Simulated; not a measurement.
# BP (F-43m): B_i (6-fold void), q = 0

How does the lattice of BP (F-43m) respond to B_i (6-fold void) at charge 0, and which states lie at the filling edge? The model is a cell of 54 host atoms with 1 B put in.

Calculated with an electronic-structure code; plane-wave PAW DFT, r2SCAN; relaxation and single points of a defect supercell.

### 1. The starting structure

The cell holds 55 atoms: 28 B and 27 P. Its edges and angles: a = 9.623 Å, b = 9.623 Å, c = 9.623 Å, α = 60.0°, β = 60.0°, γ = 60.0°. It derives from BP (space group F-43m). Nearest the centre at fractional (0.792, 0.125, 0.292): B55 at 0.00 Å, P38 at 1.88 Å, B3 at 1.88 Å, B45 at 1.88 Å, P50 at 1.88 Å, P20 at 1.88 Å, B39 at 1.88 Å, P52 at 2.95 Å.

Structure file:

```xyz
55
Lattice="0.0000 6.8048 6.8048 6.8048 0.0000 6.8048 6.8048 6.8048 0.0000" Properties=species:S:1:pos:R:3 pbc="T T T"
B     0.0000    0.0000    0.0000
P     3.4024    3.4024    3.4024
B     2.2683    2.2683    0.0000
P     5.6707    5.6707    3.4024
B     4.5365    4.5365    0.0000
P     7.9389    7.9389    3.4024
B     2.2683    0.0000    2.2683
P     5.6707    3.4024    5.6707
B     4.5365    2.2683    2.2683
P     7.9389    5.6707    5.6707
B     6.8048    4.5365    2.2683
P    10.2072    7.9389    5.6707
B     4.5365    0.0000    4.5365
P     7.9389    3.4024    7.9389
B     6.8048    2.2683    4.5365
P    10.2072    5.6707    7.9389
B     9.0731    4.5365    4.5365
P    12.4755    7.9389    7.9389
B     0.0000    2.2683    2.2683
P     3.4024    5.6707    5.6707
B     2.2683    4.5365    2.2683
P     5.6707    7.9389    5.6707
B     4.5365    6.8048    2.2683
P     7.9389   10.2072    5.6707
B     2.2683    2.2683    4.5365
P     5.6707    5.6707    7.9389
B     4.5365    4.5365    4.5365
P     7.9389    7.9389    7.9389
B     6.8048    6.8048    4.5365
P    10.2072   10.2072    7.9389
B     4.5365    2.2683    6.8048
P     7.9389    5.6707   10.2072
B     6.8048    4.5365    6.8048
P    10.2072    7.9389   10.2072
B     9.0731    6.8048    6.8048
P    12.4755   10.2072   10.2072
B     0.0000    4.5365    4.5365
P     3.4024    7.9389    7.9389
B     2.2683    6.8048    4.5365
P     5.6707   10.2072    7.9389
B     4.5365    9.0731    4.5365
P     7.9389   12.4755    7.9389
B     2.2683    4.5365    6.8048
P     5.6707    7.9389   10.2072
B     4.5365    6.8048    6.8048
P     7.9389   10.2072   10.2072
B     6.8048    9.0731    6.8048
P    10.2072   12.4755   10.2072
B     4.5365    4.5365    9.0731
P     7.9389    7.9389   12.4755
B     6.8048    6.8048    9.0731
P    10.2072   10.2072   12.4755
B     9.0731    9.0731    9.0731
P    12.4755   12.4755   12.4755
B     2.8353    7.3719    6.2377
```

Known beforehand: the electronic dielectric constant, 9.31, and the static one, 9.42, computed on the host (DFPT, PBEsol, on the r2SCAN cell), and a cell off the functional's own equilibrium shifts the ionic part.

The cell's shortest repeat is 9.6 Å.

The total moment is held at 1 μB.

### 2. Relaxation, r2SCAN

Random displacements of about 0.05 Å break the site symmetry at the start, so that the relaxation can reach a distorted minimum if there is one. Forces are taken on a 2×2×2 shifted mesh. The electron count is odd, so at least one spin is unpaired; this run locks the moment at 1 μB.

The input, q0_M1.relax/input.yaml:

```yaml
crystal:
  lattice:
    - [0.0, 2.26826757, 2.26826757]
    - [2.26826757, 0.0, 2.26826757]
    - [2.26826757, 2.26826757, 0.0]
  atoms:
    - { symbol: B, position: [0.0, 0.0, 0.0] }
    - { symbol: P, position: [0.75, 0.75, 0.75] }
  supercell: [3, 3, 3]
  defects:
    - { interstitial: { symbol: B, position: [0.791667, 0.125, 0.291667] } }
basis:
  ecutwfc: 500
  xc_grid: 2
hamiltonian:
  xc: r2scan
kpoints:
  mp_grid: { grid: [2, 2, 2], shift: [0.5, 0.5, 0.5] }
magnetization:
  spin_polarized: true
  initial_magnetization: 1
  spin_locking: { lock_magnetization: hard }
scf:
  occupations: { method: fixed }
  max_iter: 100
output:
  forces: true
  charged_corrections: { epsilon: 9.31, static_epsilon: 9.42 }
relax:
  f_tol: 0.02
  max_steps: 80
  random_displacement: { amplitude: 0.05, seed: 1396 }
checkpoint:
  write: "../q0_M1.relax.run"
  compress: false
  write_wavefunctions: true
  write_every: 100000
```

On the command line:

```bash
$ dft run input.yaml --threads 4 --pin off --max-ram 7536MiB --backend cpu --events-out ev --progress --plain --runs-dir out
```

Numbers of over 12 decimals in the logs are rounded to 6 here.

Output:

```text
[... repeated set-up lines and file paths are left out, and long positions are rounded to six places ...]
Warning: This run holds its total moment fixed (magnetization.spin_locking.lock_magnetization: hard) and mixes its density by anderson or broyden (scf.mixing.algorithm, typed or taken by auto). [...]
Engine: dft, aarch64-unknown-linux-gnu
Pseudopotentials: kind: paw
Pseudopotential: B, paw, valence charge 3, recommended cutoff 500 eV (meta_gga), B.paw
Pseudopotential: P, paw, valence charge 5, recommended cutoff 500 eV (meta_gga), P.paw
Functional definition: r2SCAN
  parameter k0 = 0.174
  parameter k1 = 0.065
  parameter a1 = 4.9479
  exchange = r2scan_x(k0 = k0, k1 = k1, a1 = a1)
  correlation = r2scan_c
Crystal: 55 atoms, lattice volume = 630.197 Å³
Basis set: ecut = 500 eV, 16049 PW (Γ), exchange–correlation on 144×144×144 points (8 copies of the dense FFT grid, shifted against one another)
Bands: 165, of which v1, the nominal top of the filled ones, is band 110 counted from 1 (109 counted from 0)
Symmetry: 1 space group operations
k-points: 4 of 8 (time reversal used)
Non-local potential: B, projectors of the file, l = 0: 2, l = 1: 2, l = 2: 1
Non-local potential: P, projectors of the file, l = 0: 2, l = 1: 2, l = 2: 2
PAW form: soft (Blöchl's): semilocal exchange-correlation on the pseudo side does not see the compensation charge
PAW frozen core: B, regenerated for the run's functional (the file was generated under x = pbe(κ = 0.804, μ = 0.219515), c = pbe(β = 0.066725))
PAW frozen core: P, regenerated for the run's functional (the file was generated under x = pbe(κ = 0.804, μ = 0.219515), c = pbe(β = 0.066725))
PAW one-centre angular grid: B, 302 points (default); XC on 160 Gauss nodes
PAW one-centre angular grid: P, 302 points (default); XC on 160 Gauss nodes
Initial density: superposition of atomic densities (chi_scale 0.1, normalization cell)
Starting moments: Σ|m| = 1 μB on 55 of 55 sites
Initial wavefunctions: pseudopotential atomic-orbital guess
Functional: x = r2scan, c = r2scan; τ floored in thin density (d = 2e-4 eV/Å³)
SCF iter   1: F=—  HF=-24909.404434 eV  |F-HF|=—  |Δ(HF+E_count)|=         —  Δρ=4.29e-2 (↑4.29e-2 ↓4.29e-2)  dr2=5.08e1  dr2_τ=1.45e0  dr2_m=3.01e-2  M=1.000 μB ∫|m|=1.002 μB  β_m=1.20  ethr=3.10e-3  ⟨swp⟩=5.0  Hψ=4693  notcnv=0  defer=414
preconditioner: auto → Resta (q_TF=auto, 2.288 Å⁻¹)  ε∞=4.5  [insulator: Δε(μ)=0.165 eV  Ē_g=11.688 eV  n_scr=136 (ndim 8)  ℏωp=21.9 eV  f_vac=0.000  ε∞_Penn≈4.5]
spin=Collinear: Resta preconditioning applied to the charge; magnetization (m = ρ↑ − ρ↓) channel mixes plain (no charge-response kernel on spin).
SCF iter   2: F=—  HF=-24902.209841 eV  |F-HF|=—  |Δ(HF+E_count)|=    7.19e0  Δρ=2.96e-2 (↑2.96e-2 ↓2.96e-2)  dr2=2.25e1  dr2_τ=4.00e-2  dr2_m=3.22e-3  M=1.000 μB ∫|m|=1.090 μB  β_m=1.20  ethr=3.10e-3  ⟨swp⟩=2.8  Hψ=2152  notcnv=0  defer=422  κ⁻¹=1.0e0(r=1)
SCF iter   3: F=—  HF=-24898.650454 eV  |F-HF|=—  |Δ(HF+E_count)|=    3.56e0  Δρ=1.04e-2 (↑1.04e-2 ↓1.04e-2)  dr2=2.51e0  dr2_τ=9.73e-3  dr2_m=1.87e-3  M=1.000 μB ∫|m|=1.199 μB  β_m=1.20  ethr=3.10e-3  ⟨swp⟩=3.1  Hψ=1876  notcnv=0  defer=424  κ⁻¹=5.5e-2(r=2)
SCF iter   4: F=—  HF=-24898.583098 eV  |F-HF|=—  |Δ(HF+E_count)|=   6.74e-2  Δρ=5.45e-3 (↑5.45e-3 ↓5.40e-3)  dr2=7.60e-1  dr2_τ=2.26e-3  dr2_m=2.44e-4  M=1.000 μB ∫|m|=1.169 μB  β_m=1.20  ethr=1.15e-3  ⟨swp⟩=2.0  Hψ=1400  notcnv=0  defer=428  κ⁻¹=1.0e-2(r=3)
SCF iter   5: F=—  HF=-24898.549454 eV  |F-HF|=—  |Δ(HF+E_count)|=   3.36e-2  Δρ=1.31e-3 (↑1.31e-3 ↓1.23e-3)  dr2=4.74e-2  dr2_τ=4.67e-4  dr2_m=4.92e-4  M=1.000 μB ∫|m|=1.129 μB  β_m=1.20  ethr=3.47e-4  ⟨swp⟩=3.0  Hψ=1975  notcnv=0  defer=428  κ⁻¹=4.5e-4(r=4)
SCF iter   6: F=—  HF=-24898.554860 eV  |F-HF|=—  |Δ(HF+E_count)|=   5.41e-3  Δρ=7.31e-4 (↑7.22e-4 ↓7.31e-4)  dr2=8.77e-3  dr2_τ=1.31e-4  dr2_m=1.23e-4  M=1.000 μB ∫|m|=1.160 μB  β_m=1.20  ethr=2.17e-5  ⟨swp⟩=3.5  Hψ=2020  notcnv=0  defer=428  κ⁻¹=1.2e-4(r=5)
SCF iter   7: F=—  HF=-24898.557434 eV  |F-HF|=—  |Δ(HF+E_count)|=   2.57e-3  Δρ=3.97e-4 (↑3.90e-4 ↓3.97e-4)  dr2=1.82e-3  dr2_τ=6.83e-5  dr2_m=1.13e-5  M=1.000 μB ∫|m|=1.153 μB  β_m=1.20  ethr=4.00e-6  ⟨swp⟩=2.5  Hψ=2088  notcnv=0  defer=428  κ⁻¹=2.9e-5(r=6)
SCF iter   8: F=—  HF=-24898.558372 eV  |F-HF|=—  |Δ(HF+E_count)|=   9.38e-4  Δρ=1.53e-4 (↑1.53e-4 ↓1.48e-4)  dr2=2.84e-4  dr2_τ=8.12e-6  dr2_m=6.37e-6  M=1.000 μB ∫|m|=1.148 μB  β_m=1.20  ethr=8.29e-7  ⟨swp⟩=3.0  Hψ=1830  notcnv=0  defer=428  κ⁻¹=6.6e-6(r=7)
SCF iter   9: F=—  HF=-24898.558560 eV  |F-HF|=—  |Δ(HF+E_count)|=   1.88e-4  Δρ=3.10e-5 (↑2.86e-5 ↓3.10e-5)  dr2=1.73e-5  dr2_τ=3.86e-7  dr2_m=9.60e-7  M=1.000 μB ∫|m|=1.149 μB  β_m=1.20  ethr=1.30e-7  ⟨swp⟩=2.0  Hψ=1859  notcnv=0  defer=428  κ⁻¹=1.2e-6(r=8)
SCF iter  10: F=—  HF=-24898.558559 eV  |F-HF|=—  |Δ(HF+E_count)|=   1.08e-6  Δρ=1.35e-5 (↑1.35e-5 ↓1.34e-5)  dr2=2.99e-6  dr2_τ=1.49e-7  dr2_m=6.52e-8  M=1.000 μB ∫|m|=1.150 μB  β_m=1.20  ethr=4.57e-9  ⟨swp⟩=5.0  Hψ=3884  notcnv=0  κ⁻¹=2.0e-7(r=8)
SCF iter  11: F=-24898.558554 eV  HF=-24898.558555 eV  |F-HF|=1.19e-6  |Δ(HF+E_count)|=   4.12e-6  Δρ=6.01e-6 (↑5.96e-6 ↓6.01e-6)  dr2=5.24e-7  dr2_τ=3.81e-8  dr2_m=7.21e-9  M=1.000 μB ∫|m|=1.149 μB  ethr=1.37e-9  ⟨swp⟩=4.0  Hψ=3112  notcnv=0
SCF 1 converged in 11 iterations: F = -24898.558554 eV  dr2 = 5.24e-7
  greatest PAW one-centre occupation: 0.782 electrons in one spin orbital (limit 2), on the P atom at site 19 (counted from 0), in its partial waves of l = 0
relax step   1: F+E_penalty+E_count = -24898.55855378 eV  Δ(F+E_penalty+E_count) = +0.000e0 eV  max|allowed force component| = 2.562e0 eV/Å  Δτ_max = 0.0000 Å  (11 SCF iters, dr2 threshold 1.00e-5 eV, accepted)
[... the SCF cycles and remarks between the steps are left out from here to the last step ...]
relax step   2: F+E_penalty+E_count = -24899.99793414 eV  Δ(F+E_penalty+E_count) = -1.439e0 eV  max|allowed force component| = 1.425e0 eV/Å  Δτ_max = 0.0942 Å  (7 SCF iters, dr2 threshold 1.00e-4 eV, accepted)
relax step   3: F+E_penalty+E_count = -24900.26588076 eV  Δ(F+E_penalty+E_count) = -2.679e-1 eV  max|allowed force component| = 5.728e-1 eV/Å  Δτ_max = 0.2000 Å  (9 SCF iters, dr2 threshold 1.00e-4 eV, accepted)
relax step   4: F+E_penalty+E_count = -24900.30834040 eV  Δ(F+E_penalty+E_count) = -4.246e-2 eV  max|allowed force component| = 3.915e-1 eV/Å  Δτ_max = 0.0609 Å  (7 SCF iters, dr2 threshold 5.30e-5 eV, accepted)
relax step   5: F+E_penalty+E_count = -24900.35468771 eV  Δ(F+E_penalty+E_count) = -4.635e-2 eV  max|allowed force component| = 1.785e-1 eV/Å  Δτ_max = 0.0978 Å  (8 SCF iters, dr2 threshold 2.47e-5 eV, accepted)
relax step   6: F+E_penalty+E_count = -24900.35961703 eV  Δ(F+E_penalty+E_count) = -4.929e-3 eV  max|allowed force component| = 2.520e-2 eV/Å  Δτ_max = 0.0136 Å  (6 SCF iters, dr2 threshold 6.63e-6 eV, accepted)
SCF iter   1: F=—  HF=-24900.360053 eV  |F-HF|=—  |Δ(HF+E_count)|=         —  Δρ=1.38e-4 (↑1.32e-4 ↓1.38e-4)  dr2=4.84e-4  dr2_τ=4.24e-5  dr2_m=4.90e-6  M=1.000 μB ∫|m|=1.124 μB  β_m=1.20  ethr=1.76e-6  ⟨swp⟩=5.0  Hψ=2643  notcnv=0  defer=428
SCF iter   2: F=—  HF=-24900.360076 eV  |F-HF|=—  |Δ(HF+E_count)|=   2.21e-5  Δρ=9.61e-5 (↑9.34e-5 ↓9.61e-5)  dr2=2.26e-4  dr2_τ=3.79e-7  dr2_m=5.77e-7  M=1.000 μB ∫|m|=1.124 μB  β_m=1.20  ethr=2.21e-7  ⟨swp⟩=2.0  Hψ=1729  notcnv=0  defer=428  κ⁻¹=1.0e0(r=1)
SCF iter   3: F=—  HF=-24900.360028 eV  |F-HF|=—  |Δ(HF+E_count)|=   4.72e-5  Δρ=3.98e-5 (↑3.95e-5 ↓3.98e-5)  dr2=3.24e-5  dr2_τ=7.46e-8  dr2_m=4.13e-8  M=1.000 μB ∫|m|=1.124 μB  β_m=1.20  ethr=1.03e-7  ⟨swp⟩=2.5  Hψ=1811  notcnv=0  defer=428  κ⁻¹=1.5e-1(r=2)
SCF iter   4: F=—  HF=-24900.359809 eV  |F-HF|=—  |Δ(HF+E_count)|=   2.20e-4  Δρ=1.40e-5 (↑1.26e-5 ↓1.40e-5)  dr2=3.54e-6  dr2_τ=9.31e-9  dr2_m=5.05e-8  M=1.000 μB ∫|m|=1.124 μB  β_m=1.20  ethr=1.48e-8  ⟨swp⟩=2.5  Hψ=1810  notcnv=0  defer=428  κ⁻¹=5.6e-3(r=3)
SCF iter   5: F=—  HF=-24900.359809 eV  |F-HF|=—  |Δ(HF+E_count)|=   4.16e-7  Δρ=5.01e-6 (↑5.01e-6 ↓4.43e-6)  dr2=3.83e-7  dr2_τ=1.47e-9  dr2_m=9.05e-9  M=1.000 μB ∫|m|=1.124 μB  β_m=1.20  ethr=1.62e-9  ⟨swp⟩=3.0  Hψ=1815  notcnv=0  defer=428  κ⁻¹=6.3e-4(r=4)
SCF iter   6: F=—  HF=-24900.359809 eV  |F-HF|=—  |Δ(HF+E_count)|=   1.16e-7  Δρ=2.46e-6 (↑2.46e-6 ↓2.21e-6)  dr2=9.42e-8  dr2_τ=3.85e-10  dr2_m=1.77e-9  M=1.000 μB ∫|m|=1.124 μB  β_m=1.20  ethr=4.57e-11  ⟨swp⟩=5.0  Hψ=3536  notcnv=0  κ⁻¹=2.8e-4(r=5)
SCF iter   7: F=—  HF=-24900.359809 eV  |F-HF|=—  |Δ(HF+E_count)|=   3.14e-8  Δρ=1.09e-6 (↑1.09e-6 ↓1.05e-6)  dr2=2.31e-8  dr2_τ=1.05e-10  dr2_m=3.76e-10  M=1.000 μB ∫|m|=1.124 μB  β_m=1.20  ethr=4.30e-11  ⟨swp⟩=4.5  Hψ=3124  notcnv=0  κ⁻¹=6.0e-5(r=6)
SCF iter   8: F=-24900.359809 eV  HF=-24900.359809 eV  |F-HF|=1.06e-10  |Δ(HF+E_count)|=   8.42e-9  Δρ=4.04e-7 (↑3.89e-7 ↓4.04e-7)  dr2=3.17e-9  dr2_τ=2.64e-11  dr2_m=1.09e-10  M=1.000 μB ∫|m|=1.124 μB  ethr=1.05e-11  ⟨swp⟩=4.0  Hψ=3116  notcnv=0
SCF 7 converged in 8 iterations: F = -24900.359809 eV  dr2 = 3.17e-9
relax step   7: F+E_penalty+E_count = -24900.35980915 eV  Δ(F+E_penalty+E_count) = -1.921e-4 eV  max|allowed force component| = 1.433e-2 eV/Å  Δτ_max = 0.0065 Å  (8 SCF iters, accepted)
NSCF: frozen V_eff on 4 k-points
the band table was solved once a step of the walk had ended and its energy, with any forces and stress, was formed, with the checks that follow a solve (7681 applications of the Hamiltonian). They found nothing against the state; [...]
iter 1 solved again at ethr=1.44e-12 eV; its pass at ethr=3.10e-3 eV (dr2=3.16e-9 eV) is discarded
SCF iter   1: F=—  HF=-24900.359809 eV  |F-HF|=—  |Δ(HF+E_count)|=         —  Δρ=4.04e-7 (↑3.89e-7 ↓4.04e-7)  dr2=3.17e-9  dr2_τ=2.64e-11  dr2_m=1.09e-10  M=1.000 μB ∫|m|=1.124 μB  β_m=1.20  ethr=1.44e-12  ⟨swp⟩=2.5  Hψ=4483  notcnv=0
SCF iter   2: F=-24900.359809 eV  HF=-24900.359809 eV  |F-HF|=6.66e-10  |Δ(HF+E_count)|=  5.09e-11  Δρ=2.89e-7 (↑2.86e-7 ↓2.89e-7)  dr2=1.76e-9  dr2_τ=9.41e-12  dr2_m=1.14e-11  M=1.000 μB ∫|m|=1.124 μB  ethr=1.44e-12  ⟨swp⟩=2.5  Hψ=2236  notcnv=0
SCF 8 converged in 2 iterations: F = -24900.359809 eV  dr2 = 1.76e-9
NSCF: frozen V_eff on 4 k-points
the band table was solved once a step of the walk had ended and its energy, with any forces and stress, was formed, with the checks that follow a solve (4751 applications of the Hamiltonian). They found nothing against the state; [...]
SCF converged after 2 iterations
Stability not checked: this state was not tested for a lower state beside it, because the mixer in use, unlike msr1, does not test its closes by its own steps (another_mixer; see scf.mixing.algorithm and scf.lower_state_search)
Magnetization: 1.0000 μB (110.0000 up, 109.0000 down)
Absolute magnetization: 1.1273 μB (∫|ρ↑−ρ↓|, with the PAW one-centre terms)
Spin contamination: 0.0093 ħ² per cell (⟨S²⟩ above its minimum at these occupations)
Per-site moments (μB) at R_I (Å): [(0.00341337, 0.796475), (0.00352893, 0.807828), (0.00578008, 0.765394), [... 52 left out ...]
Free energy (F): -24900.359809 eV
Harris-Foulkes:  -24900.359809 eV  (|F-HF|=6.66e-10)
Internal energy: -24900.359809 eV  (E = F + TS)
E sigma→0 (E₀):  -24900.359809 eV
Fermi energy:    10.729932 (↑ 10.896452, ↓ 10.280844) eV
--- Per-component energies (eV) ---
  E_band       = 549.224660
  E_kinetic    = 3340.061866
  E_local      = -1831.136229  (includes V_loc(G=0)·N_el)
  E_nonlocal   = 1204.032096
  E_hartree    = 477.952553
  E_xc         = -2493.930374
  E_vxc        = -2965.937563  (∫ρ·V_xc dr)
  E_paw        = -17787.471839  (= ΣΔE_a)
  E_vpaw       = -289.511276  (= ΣTr[D̂ρ^β])
  E_aug_tail   = -0.000028  (compensation charges beyond the density's cutoff)
  E_vtau       = 135.810676  (kinetic-family band-sum trace: ∫τ·v_τ [+ j·A + Jᵃ·Aᵃ] dr)
  E_ewald      = -7806.898738
  E_core_change = -2.969116  (= ΣΔE_core)
  E_smearing   = -0.000000  (= −TS)
  E_closure    = 0.000000  (closes the sum)
  Σ components = -24900.359809   (vs F -24900.359809, Δ=0.00e0)
--- Forces (eV/Å), atoms counted from 1 ---
  atom   1  B      0.00000753    -0.00243775     0.00809805
  atom   2  P     -0.00519445     0.00331611    -0.00797133
  atom   3  B     -0.00196834     0.00527846     0.00449944
  [... 16 atoms left out ...]
  atom  20  P     -0.00440167     0.00905836    -0.00469337
  [... 1 atom left out ...]
  atom  22  P      0.00148554     0.00182615    -0.00539852
  [... 15 atoms left out ...]
  atom  38  P     -0.00710789    -0.00410078    -0.00273843
  atom  39  B      0.00374137    -0.00099416     0.01159003
  [... 1 atom left out ...]
  atom  41  B     -0.00067032    -0.00123668     0.00660569
  [... 3 atoms left out ...]
  atom  45  B      0.00920206    -0.00699564     0.00437886
  [... 4 atoms left out ...]
  atom  50  P      0.00917681    -0.00158718    -0.00516298
  [... 1 atom left out ...]
  atom  52  P     -0.00084599     0.00124391    -0.00641174
  [... 2 atoms left out ...]
  atom  55  B     -0.01434286    -0.00388010    -0.01274880
  max |Σ_I F_I| component: 5.65e-4 eV/Å
--- Band table (eV; the first three rows and the last of 8) ---
  k-point 0 ↑: bands = ["-7.1295", "-6.1516", "-5.5685", "-5.2608", [... 157 left out ...] "15.7525", "16.3206", "16.4901", "16.5468"]
  k-point 1 ↑: bands = ["-6.9497", "-6.2575", "-5.9352", "-5.5711", [... 157 left out ...] "15.7821", "15.8793", "15.9082", "15.9597"]
  [... further k-points left out ...]
--- Relaxed structure (7 steps of the walk, 7 accepted, 0 SCFs on fresh bases) ---
  F+E_penalty+E_count = -24900.35980915 eV   max|allowed force component| = 1.433e-2 eV/Å
  atoms:
    - { symbol: B, position: [0.002585, -0.000346, -0.005352] }
    - { symbol: P, position: [0.249601, 0.250362, 0.249671] }
    - { symbol: B, position: [-0.006783, -0.000319, 0.340775] }
    [... 16 atoms left out ...]
    - { symbol: P, position: [0.580903, 0.256187, 0.240171] }
    [... 1 atom left out ...]
    - { symbol: P, position: [0.581020, 0.249211, 0.587897] }
    [... 15 atoms left out ...]
    - { symbol: P, position: [0.922018, 0.255908, 0.240372] }
    - { symbol: B, position: [0.665795, -0.000334, 0.341219] }
    [... 1 atom left out ...]
    - { symbol: B, position: [0.665127, -0.000895, 0.670068] }
    [... 3 atoms left out ...]
    - { symbol: B, position: [0.665728, 0.327119, 0.340912] }
    [... 4 atoms left out ...]
    - { symbol: P, position: [0.922149, 0.914905, 0.240362] }
    [... 1 atom left out ...]
    - { symbol: P, position: [0.915239, 0.915046, 0.587817] }
    [... 2 atoms left out ...]
    - { symbol: B, position: [0.788889, 0.123365, 0.297274] }
```

Run time: 8.4 min. Hardware: 4 threads of Arm Neoverse V1, shared host; peak memory 3.6 GiB; 33 min of CPU time.

Step by step:

| step | energy less that of the first step (eV) | largest force component (eV/Å) |
| --- | --- | --- |
| 1 | 0.0000 | 2.5616 |
| 2 | -1.4394 | 1.4254 |
| 3 | -1.7073 | 0.5728 |
| 4 | -1.7498 | 0.3915 |
| 5 | -1.7961 | 0.1785 |
| 6 | -1.8011 | 0.0252 |
| 7 | -1.8013 | 0.0143 |

The atoms that moved most (Å, from the sites as typed, ahead of the random displacement, the mean shift of all atoms taken out):

| atom | dx | dy | dz | length |
| --- | --- | --- | --- | --- |
| P20 | -0.027 | -0.081 | 0.027 | 0.090 |
| P50 | -0.080 | -0.026 | 0.027 | 0.088 |
| P38 | -0.027 | -0.027 | 0.078 | 0.087 |
| B39 | 0.049 | 0.050 | -0.007 | 0.070 |
| B45 | 0.007 | 0.047 | -0.047 | 0.067 |
| B3 | 0.046 | 0.007 | -0.047 | 0.066 |
| B43 | -0.017 | -0.042 | 0.017 | 0.048 |
| B7 | -0.016 | -0.016 | 0.042 | 0.048 |

The largest force component ends at 0.0143 eV/Å, within the tolerance of 0.02 eV/Å. The energy fell by 1.80 eV, counted from the randomly displaced start.

Neighbours of B55 at the end:

| atom | distance (Å) |
| --- | --- |
| B39 | 1.845 |
| B45 | 1.851 |
| B3 | 1.856 |
| P20 | 1.944 |
| P50 | 1.947 |
| P38 | 1.950 |
| B41 | 2.929 |
| P22 | 2.943 |
| P34 | 2.943 |
| P52 | 2.945 |
| P42 | 2.981 |

(Continued in part 2 of 2.)

[Logs are printed without paths, hosts, clocks, repeated set-up lines and the standing remarks that a program may print on its own settings, such as how far it seeks lower states.]

[Hosts, paths, dates, database ids (printed as entryN), source tags and the programs' standing remarks are cut or masked in the printed files.]

[A defect's name tells the site on which it was built; relaxed atoms can leave that site.]

[For some hosts the program warned that the k-mesh of the response run may be too coarse for force constants and the static dielectric constant; such warnings are not shown here.]
